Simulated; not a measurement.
# Tc of Ca (Fm-3m) from its phonons

Wanted: λ, ω_log and Tc of Ca (Fm-3m). The cell shown first is a relaxed one, from steps not shown here.

Calculated with an electronic-structure code; DFT PBE, scalar-relativistic, plane waves, PseudoDojo norm-conserving pseudopotentials, in the first sound run; inputs show where later runs differ.

## (1) The cell after earlier relaxation steps

The structure is cubic, space group Fm-3m (No. 225). Conventional cell: a = 5.524 Å, b = 5.524 Å, c = 5.524 Å, α = 90.00°, β = 90.00°, γ = 90.00°. Nearest to Ca lie 12 Ca at 3.91 Å.

Coordinates:

```cif
data_structure
_symmetry_space_group_name_H-M 'P 1'
_symmetry_Int_Tables_number 1
_cell_length_a 3.9057
_cell_length_b 3.9057
_cell_length_c 3.9057
_cell_angle_alpha 60.000
_cell_angle_beta 60.000
_cell_angle_gamma 60.000
_cell_volume 42.13
loop_
_atom_site_label
_atom_site_type_symbol
_atom_site_fract_x
_atom_site_fract_y
_atom_site_fract_z
_atom_site_occupancy
Ca1 Ca 0.00000 0.00000 0.00000 1
```

## (2) Electron–phonon run: PseudoDojo files

The run that gives the couplings also evaluates McMillan's and Allen and Dynes's formulas and, where asked, the Eliashberg equations, over a range of μ*.

The input, input.yaml:

```yaml
crystal:
  lattice:
    - [0.0, 2.7617566633, 2.7617566633]
    - [2.7617566633, 0.0, 2.7617566633]
    - [2.7617566633, 2.7617566633, 0.0]
  atoms:
    - { symbol: Ca, position: [0.0, 0.0, 0.0] }
kpoints:
  mp_grid: { grid: [8, 8, 8] }
hamiltonian:
  xc: pbe
  pseudopotentials: { kind: nc, accuracy: standard }
scf:
  occupations: { method: methfessel_paxton, width: 0.2 }
output:
  eigenvalues: true
phonons:
  method: dfpt
  qmesh: [2, 2, 2]
  temperatures: { t_max: 1000, t_step: 50 }
  qpath:
    path:
      - [[0.0, 0.0, 0.0], [0.5, 0.0, 0.5], [0.625, 0.25, 0.625]]
      - [[0.375, 0.375, 0.75], [0.0, 0.0, 0.0], [0.5, 0.5, 0.5], [0.5, 0.25, 0.75], [0.5, 0.0, 0.5]]
    npoints: 10
  electrical_resistivity:
    mesh: [12, 12, 12]
    temperatures: [20.0, 50.0, 80.0, 100.0, 150.0, 200.0, 273.0, 300.0, 400.0, 500.0, 600.0, 800.0]
  superconductivity: { mesh: [12, 12, 12], eliashberg_equations: false }
```

Started as:

```
dft run input.yaml --threads 4 --pin off --max-ram 10240MiB --backend cpu --events-out ev --progress --plain --runs-dir out
```

Numbers of over 12 decimals in the logs are rounded to 6 here.

Log:

```text
Engine: dft, aarch64-unknown-linux-gnu
Pseudopotentials: kind: nc
Pseudopotential: Ca, nc, valence charge 10, recommended cutoff 925.187132 eV (normal), Ca.nc.paw (PseudoDojo's, or run here from an input of PseudoDojo's; its table is named by hamiltonian.pseudopotentials.accuracy)
Functional definition: PBE
  parameter kappa = 0.804
  parameter beta = 0.066725
  exchange = pbe_x(kappa = kappa, mu = beta*pi^2/3)
  correlation = pbe_c(beta = beta)
Crystal: 1 atoms, lattice volume = 42.129 Å³
Basis set: ecut = 925.187132 eV, 2733 PW (Γ), exchange–correlation on 80×80×80 points (8 copies of the dense FFT grid, shifted against one another)
Bands: 9, of which v1, the nominal top of the filled ones, is band 5 counted from 1 (4 counted from 0)
Symmetry: 48 space group operations
k-points: 29 of 512
Non-local potential: Ca, projectors of the file, l = 0: 2, l = 1: 2, l = 2: 2
Initial density: superposition of atomic densities (chi_scale 0.1, normalization cell)
Initial wavefunctions: pseudopotential atomic-orbital guess
Functional: x = pbe(κ = 0.804, μ = 0.219515), c = pbe(β = 0.066725)
SCF iter   1: F=—  HF=-1053.411538 eV  |F-HF|=—  |Δ(HF+E_count)|=         —  Δρ=7.32e-3  dr2=1.94e-2  ethr=3.10e-3  ⟨swp⟩=6.5  Hψ=2410  notcnv=0
preconditioner: auto → none  [metal: Δε(μ)=0.092 eV  Ē_g=3.478 eV  σ=0.200 eV  W_gap=0.38  n_scr=8 (ndim 8)  ℏωp=8.1 eV  f_vac=0.000  D(μ)=1.45/eV (n_scr^D=14)  sad-step TF]
SCF iter   2: F=—  HF=-1053.414412 eV  |F-HF|=—  |Δ(HF+E_count)|=   2.87e-3  S|Δr|=    0.00e0  Δρ=4.59e-3  dr2=8.41e-3  ethr=1.94e-4  ⟨swp⟩=1.1  Hψ=496  notcnv=0
SCF iter   3: F=—  HF=-1053.417056 eV  |F-HF|=—  |Δ(HF+E_count)|=   2.64e-3  S|Δr|=    0.00e0  Δρ=6.94e-4  dr2=1.44e-4  ethr=8.41e-5  ⟨swp⟩=1.9  Hψ=290  notcnv=0
SCF iter   4: F=—  HF=-1053.417024 eV  |F-HF|=—  |Δ(HF+E_count)|=   3.15e-5  S|Δr|=    0.00e0  Δρ=1.80e-4  dr2=3.99e-6  ethr=1.44e-6  ⟨swp⟩=2.0  Hψ=396  notcnv=0
SCF iter   5: F=—  HF=-1053.417026 eV  |F-HF|=—  |Δ(HF+E_count)|=   1.76e-6  S|Δr|=    0.00e0  Δρ=1.52e-5  dr2=6.34e-8  ethr=3.99e-8  ⟨swp⟩=2.0  Hψ=298  notcnv=0
SCF iter   6: F=—  HF=-1053.417026 eV  |F-HF|=—  |Δ(HF+E_count)|=   2.40e-7  S|Δr|=    0.00e0  Δρ=6.84e-6  dr2=9.69e-9  ethr=6.34e-10  ⟨swp⟩=1.6  Hψ=300  notcnv=0
SCF iter   7: F=—  HF=-1053.417026 eV  |F-HF|=—  |Δ(HF+E_count)|=  2.73e-10  S|Δr|=    0.00e0  Δρ=6.03e-7  dr2=3.60e-11  ethr=9.69e-11  ⟨swp⟩=2.0  Hψ=402  notcnv=0
SCF iter   8: F=-1053.417026 eV  HF=-1053.417026 eV  |F-HF|=2.27e-13  |Δ(HF+E_count)|=  2.05e-12  S|Δr|=    0.00e0  Δρ=1.68e-7  dr2=2.18e-12  ethr=1.00e-12  ⟨swp⟩=6.0  Hψ=1098  notcnv=0
SCF 1 converged in 8 iterations: F = -1053.417026 eV  dr2 = 2.18e-12
NSCF: frozen V_eff on 29 k-points
NSCF: frozen V_eff on 59 k-points
DFPT response loops at q = (0, 0, 0) (fractional): preconditioner auto → Kerker (q_TF=auto, 2.147 Å⁻¹) (partly filled bands, converged f_vac=0.000); β = 1.00, the filter's whole step (`scf.mixing.beta` (0.50) is not read by the response loops under this deck's `scf.mixing.preconditioner`; to damp them name `kerker` or `kerker_dos`, under which they read `scf.mixing.beta`, and type it under 1.00, their step now; both keys bind the ground state too); Broyden in place of MSR1
NSCF: frozen V_eff on 300 k-points
DFPT response loops at q = (0, 0, -0.5) (fractional): mixed as the last ones told, above
NSCF: frozen V_eff on 190 k-points
DFPT response loops at q = (0, -0.5, -0.5) (fractional): mixed as the last ones told, above
SCF iter   1: F=—  HF=-1053.411538 eV  |F-HF|=—  |Δ(HF+E_count)|=         —  Δρ=7.32e-3  dr2=1.94e-2  ethr=3.10e-3  ⟨swp⟩=6.5  Hψ=2410  notcnv=0
SCF iter   2: F=—  HF=-1053.414412 eV  |F-HF|=—  |Δ(HF+E_count)|=   2.87e-3  S|Δr|=    0.00e0  Δρ=4.59e-3  dr2=8.41e-3  ethr=1.94e-4  ⟨swp⟩=1.1  Hψ=496  notcnv=0
SCF iter   3: F=—  HF=-1053.417056 eV  |F-HF|=—  |Δ(HF+E_count)|=   2.64e-3  S|Δr|=    0.00e0  Δρ=6.94e-4  dr2=1.44e-4  ethr=8.41e-5  ⟨swp⟩=1.9  Hψ=290  notcnv=0
SCF iter   4: F=—  HF=-1053.417024 eV  |F-HF|=—  |Δ(HF+E_count)|=   3.15e-5  S|Δr|=    0.00e0  Δρ=1.80e-4  dr2=3.99e-6  ethr=1.44e-6  ⟨swp⟩=2.0  Hψ=396  notcnv=0
SCF iter   5: F=—  HF=-1053.417026 eV  |F-HF|=—  |Δ(HF+E_count)|=   1.76e-6  S|Δr|=    0.00e0  Δρ=1.52e-5  dr2=6.34e-8  ethr=3.99e-8  ⟨swp⟩=2.0  Hψ=298  notcnv=0
SCF iter   6: F=—  HF=-1053.417026 eV  |F-HF|=—  |Δ(HF+E_count)|=   2.40e-7  S|Δr|=    0.00e0  Δρ=6.84e-6  dr2=9.69e-9  ethr=6.34e-10  ⟨swp⟩=1.6  Hψ=300  notcnv=0
SCF iter   7: F=—  HF=-1053.417026 eV  |F-HF|=—  |Δ(HF+E_count)|=  2.73e-10  S|Δr|=    0.00e0  Δρ=6.03e-7  dr2=3.60e-11  ethr=9.69e-11  ⟨swp⟩=2.0  Hψ=402  notcnv=0
SCF iter   8: F=-1053.417026 eV  HF=-1053.417026 eV  |F-HF|=0.00e0  |Δ(HF+E_count)|=  2.05e-12  S|Δr|=    0.00e0  Δρ=1.68e-7  dr2=2.15e-12  ethr=1.00e-12  ⟨swp⟩=3.0  Hψ=626  notcnv=0
SCF 2 converged in 8 iterations: F = -1053.417026 eV  dr2 = 2.15e-12
NSCF: frozen V_eff on 72 k-points
SCF converged after 8 iterations
Stability not checked: this state was not tested for a lower state beside it, because cold or Methfessel-Paxton smearing, or corrected tetrahedra, fill the levels in a way that the test cannot read (fill_not_monotonic; see scf.lower_state_search)
Free energy (F): -1053.417026 eV
Harris-Foulkes:  -1053.417026 eV  (|F-HF|=2.27e-13)
Internal energy: -1053.412960 eV  (E = F + TS)
E sigma→0 (E₀):  -1053.416010 eV
Entropy (-TS):   -0.004067 eV (-4.067 meV/atom)
Fermi energy:    4.982597 eV
--- Per-component energies (eV) ---
  E_band       = -174.498679
  E_kinetic    = 358.703241
  E_local      = -976.245929  (includes V_loc(G=0)·N_el)
  E_nonlocal   = 90.051723
  E_hartree    = 270.101252
  E_xc         = -198.392857
  E_vxc        = -187.210198  (∫ρ·V_xc dr)
  E_ewald      = -597.630390
  E_smearing   = -0.004067  (= −TS)
  E_closure    = -0.000000  (closes the sum)
  Σ components = -1053.417026   (vs F -1053.417026, Δ=0.00e0)
--- Band table (eV; the first three rows and the last of 29) ---
  k-point 0: bands = ["-37.0127", "-17.9229", "-17.9229", "-17.9229", "0.9995", "7.3602", "7.3602", "7.3602", "8.4286"]
  k-point 1: bands = ["-37.0107", "-17.9434", "-17.9257", "-17.9257", "1.2647", "7.0850", "7.4505", "7.4505", "8.3565"]
  k-point 2: bands = ["-37.0058", "-17.9926", "-17.9325", "-17.9325", "2.0187", "6.4416", "7.4942", "7.4942", "8.4387"]
  k-point 28: bands = ["-36.9946", "-18.0134", "-18.0134", "-17.9747", "5.2226", "5.7194", "5.7194", "7.5882", "9.2971"]
--- Phonons (Γ-DFPT): 1 representative perturbation + reference (Σ response iterations 4) ---
  ASR residual: 2.825e-4 → 0.000e0 eV/Å²; symmetrization residual: 1.626e-19 eV/Å²
  ASR residual per site (eV/Å²): 2.82e-4
[...]
100.00      2.4352e0              no      2.4352e0      2.4352e0      2.4352e0        2.6360e0          2.5919e0
    150.00      4.0739e0              no      4.0739e0      4.0739e0      4.0739e0        4.3323e0          4.3867e0
    200.00      5.5910e0              no      5.5910e0      5.5910e0      5.5910e0        5.9348e0          6.0487e0
    273.00      7.6695e0              no      7.6695e0      7.6695e0      7.6695e0        8.1656e0          8.3308e0
    300.00      8.4113e0              no      8.4113e0      8.4113e0      8.4113e0        8.9686e0          9.1447e0
    400.00      1.1071e1              no      1.1071e1      1.1071e1      1.1071e1        1.1874e1          1.2077e1
    500.00      1.3615e1              no      1.3615e1      1.3615e1      1.3615e1        1.4700e1          1.4902e1
    600.00      1.6046e1              no      1.6046e1      1.6046e1      1.6046e1        1.7467e1          1.7630e1
    800.00      2.0572e1              no      2.0572e1      2.0572e1      2.0572e1        2.2911e1          2.2818e1
  mean free path at 20 K (of a tensor a third of its trace): 3659 nm by what each carries, 2765 by the Fermi surface alone
  Hall coefficient in a weak field at 20 K (a third of the trace): -1.866e-10 m³/C (as a tensor it moves by 15.0 % between the two finest meshes); by each state's relaxation time: -3.065e-10 m³/C; by a constant relaxation time: -4.204e-10 m³/C
  mean free path at 50 K (of a tensor a third of its trace): 251 nm by what each carries, 199 by the Fermi surface alone
  Hall coefficient in a weak field at 50 K (a third of the trace): -3.528e-10 m³/C (as a tensor it moves by 3.5 % between the two finest meshes); by each state's relaxation time: -3.893e-10 m³/C; by a constant relaxation time: -3.975e-10 m³/C
  mean free path at 80 K (of a tensor a third of its trace): 96.1 nm by what each carries, 80.2 by the Fermi surface alone
  Hall coefficient in a weak field at 80 K (a third of the trace): -3.647e-10 m³/C (as a tensor it moves by 1.7 % between the two finest meshes); by each state's relaxation time: -3.970e-10 m³/C; by a constant relaxation time: -3.724e-10 m³/C
  mean free path at 100 K (of a tensor a third of its trace): 67.7 nm by what each carries, 57.2 by the Fermi surface alone
  Hall coefficient in a weak field at 100 K (a third of the trace): -3.546e-10 m³/C (as a tensor it moves by 2.1 % between the two finest meshes); by each state's relaxation time: -3.846e-10 m³/C; by a constant relaxation time: -3.565e-10 m³/C
  mean free path at 150 K (of a tensor a third of its trace): 40.1 nm by what each carries, 34.2 by the Fermi surface alone
  Hall coefficient in a weak field at 150 K (a third of the trace): -3.196e-10 m³/C (as a tensor it moves by 14.4 % between the two finest meshes); by each state's relaxation time: -3.433e-10 m³/C; by a constant relaxation time: -3.214e-10 m³/C
  mean free path at 200 K (of a tensor a third of its trace): 29.3 nm by what each carries, 24.9 by the Fermi surface alone
  Hall coefficient in a weak field at 200 K (a third of the trace): -2.864e-10 m³/C (as a tensor it moves by 26.1 % between the two finest meshes); by each state's relaxation time: -3.050e-10 m³/C; by a constant relaxation time: -2.938e-10 m³/C
  mean free path at 273 K (of a tensor a third of its trace): 21.6 nm by what each carries, 18.2 by the Fermi surface alone
  Hall coefficient in a weak field at 273 K (a third of the trace): -2.493e-10 m³/C (as a tensor it moves by 38.6 % between the two finest meshes); by each state's relaxation time: -2.632e-10 m³/C; by a constant relaxation time: -2.649e-10 m³/C
  mean free path at 300 K (of a tensor a third of its trace): 19.8 nm by what each carries, 16.6 by the Fermi surface alone
  Hall coefficient in a weak field at 300 K (a third of the trace): -2.387e-10 m³/C (as a tensor it moves by 41.9 % between the two finest meshes); by each state's relaxation time: -2.515e-10 m³/C; by a constant relaxation time: -2.569e-10 m³/C
  mean free path at 400 K (of a tensor a third of its trace): 15.3 nm by what each carries, 12.6 by the Fermi surface alone
  Hall coefficient in a weak field at 400 K (a third of the trace): -2.100e-10 m³/C (as a tensor it moves by 49.4 % between the two finest meshes); by each state's relaxation time: (none: it, or that of a finer mesh, parts from a neighbouring mesh's by over half of the finer one's); by a constant relaxation time: -2.352e-10 m³/C
  mean free path at 500 K (of a tensor a third of its trace): 12.7 nm by what each carries, 10.2 by the Fermi surface alone
  mean free path at 600 K (of a tensor a third of its trace): 11.0 nm by what each carries, 8.69 by the Fermi surface alone
  mean free path at 800 K (of a tensor a third of its trace): 9.04 nm by what each carries, 6.78 by the Fermi surface alone
  the resistivity times a path that all electrons share, by the Fermi surface of the deck's mesh alone (a third of the trace): 1.394e-15 Ω·m²
  not converged in the mesh (λ; λ_tr; the resistivity at 50 K by 40.85 %; the resistivity at 80 K by 44.50 %; the resistivity at 100 K by 45.05 %; the resistivity at 150 K by 45.58 %; the resistivity at 200 K by 45.87 %; the resistivity at 273 K by 45.76 %; the resistivity at 300 K by 45.48 %; the resistivity at 400 K by 43.66 %; the resistivity at 500 K by 41.51 %; the resistivity at 600 K by 39.17 %; the resistivit [...]
  vibrations of 8 cells: unjudged by the run; compare a larger repeat
  the changes of the potential over all sites missed a rigid shift's by 0.00 % (the site terms' by 0.00 %)
  between the force constants' wavevectors the phonons are obtained by Fourier interpolation alone: along a vector of fewer than three repeats the shortest translation of the supercell is 7.811 Å, and under 9.764 Å the phonon self-energy is left out by default: enlarge phonons.supercell (under dfpt, phonons.qmesh)
--- Superconductivity: potentials and phonons of a 2×2×2 supercell ---
  pairing by harmonic phonons, in the closed forms alone; spin fluctuations are left out, and so is spin–orbit coupling
           mesh         λ    ħω_log (meV)  μ* declared at (meV)
       12×12×12    0.1404          12.237               14.226
          6×6×6    0.1251          13.192               14.545
          3×3×3    0.1145          14.608               15.482
  λ by the species' shares of the modes' patterns: Ca 0.1404
  transition temperature on the deck's mesh (K), isotropic and anisotropic, restricted to the Fermi surface (FSR) and over the full bandwidth (FBW), and the last with the density of states resolved in a narrower window:
        μ*   McMillan   Allen–Dynes      iso. FSR      iso. FBW    aniso. FSR    aniso. FBW  narrow window
      0.08      0.000         0.000             -             -             -             -              -
      0.10      0.000         0.000             -             -             -             -              -
      0.12      0.000         0.000             -             -             -             -              -
      0.13          -             -             -             -             -             -              -
      0.14          -             -             -             -             -             -              -
      0.16          -             -             -             -             -             -              -
      0.20          -             -             -             -             -             -              -
  not judged without the Eliashberg equations: between neighbouring meshes, the two finest first, λ moves by 10.89 % and 8.49 %
  vibrations of 8 cells: unjudged by the run; compare a larger repeat
  the changes of the potential over all sites missed a rigid shift's by 0.00 % (the site terms' by 0.00 %)
  between the force constants' wavevectors the phonons are obtained by Fourier interpolation alone: along a vector of fewer than three repeats the shortest translation of the supercell is 7.811 Å, and under 9.764 Å the phonon self-energy is left out by default: enlarge phonons.supercell (under dfpt, phonons.qmesh)
```

The job ended after 17 s (4 threads of Arm Neoverse V2, shared host; peak memory 0.87 GiB; 62 s of CPU time).

In the SCF lines HF is the Harris–Foulkes energy and dr2 the Hartree energy of the density residual, in eV; the loop may stop once dr2 is under the threshold and the program's other checks hold. Hψ counts applications of the Hamiltonian.

Numbers from this step:

| Property | Result |
| --- | --- |
| volume per atom | 42.13 Å³ |
| metallic on mesh | yes |
| gap on the k-mesh | 0 eV |
| zero point energy | 0.02071 eV/cell |
| share of imaginary modes in the plain interpolation between solved wavevectors | 0 |
| highest frequency, solved or plainly interpolated | 165.9 cm⁻¹ |
| Debye temperature (second moment) | 214 K |
| resistivity at 300 K | 8.411 μΩ cm |
| coupling constant λ | 0.1404 |
| density of states at the Fermi level | 0.7308 states/eV a spin and cell |
| log mean phonon energy ħω_log | 12.24 meV |
| transport coupling constant λ_tr | 0.1309, 0.1309, 0.1309 (xx, yy, zz) |
| Drude plasma energy | 4.059, 4.059, 4.059 eV (xx, yy, zz) |
| resistivity times mean free path | 13.94, 13.94, 13.94 × 10⁻¹⁶ Ω m² (xx, yy, zz) |
| second-moment phonon energy ħω₂ | 14.23 meV |
| coupling λ by branch | 0.0299, 0.0219, 0.0885 (branches by rank of frequency) |

An empty cell: under 1 mK by a formula, or no transition down to the floor of the Eliashberg search. Transition temperatures:

```csv
μ*,McMillan Tc (K),Allen–Dynes Tc (K)
0.08,-,-
0.1,-,-
0.12,-,-
0.13,-,-
0.14,-,-
0.16,-,-
0.2,-,-
```

(Part 1 of 2 ends here.)

[Logs are printed without paths, hosts, clocks, repeated set-up lines and the standing remarks that a program may print on its own settings, such as how far it seeks lower states.]

[Hosts, paths, dates, database ids (printed as entryN), source tags and the programs' standing remarks are cut or masked in the printed files.]
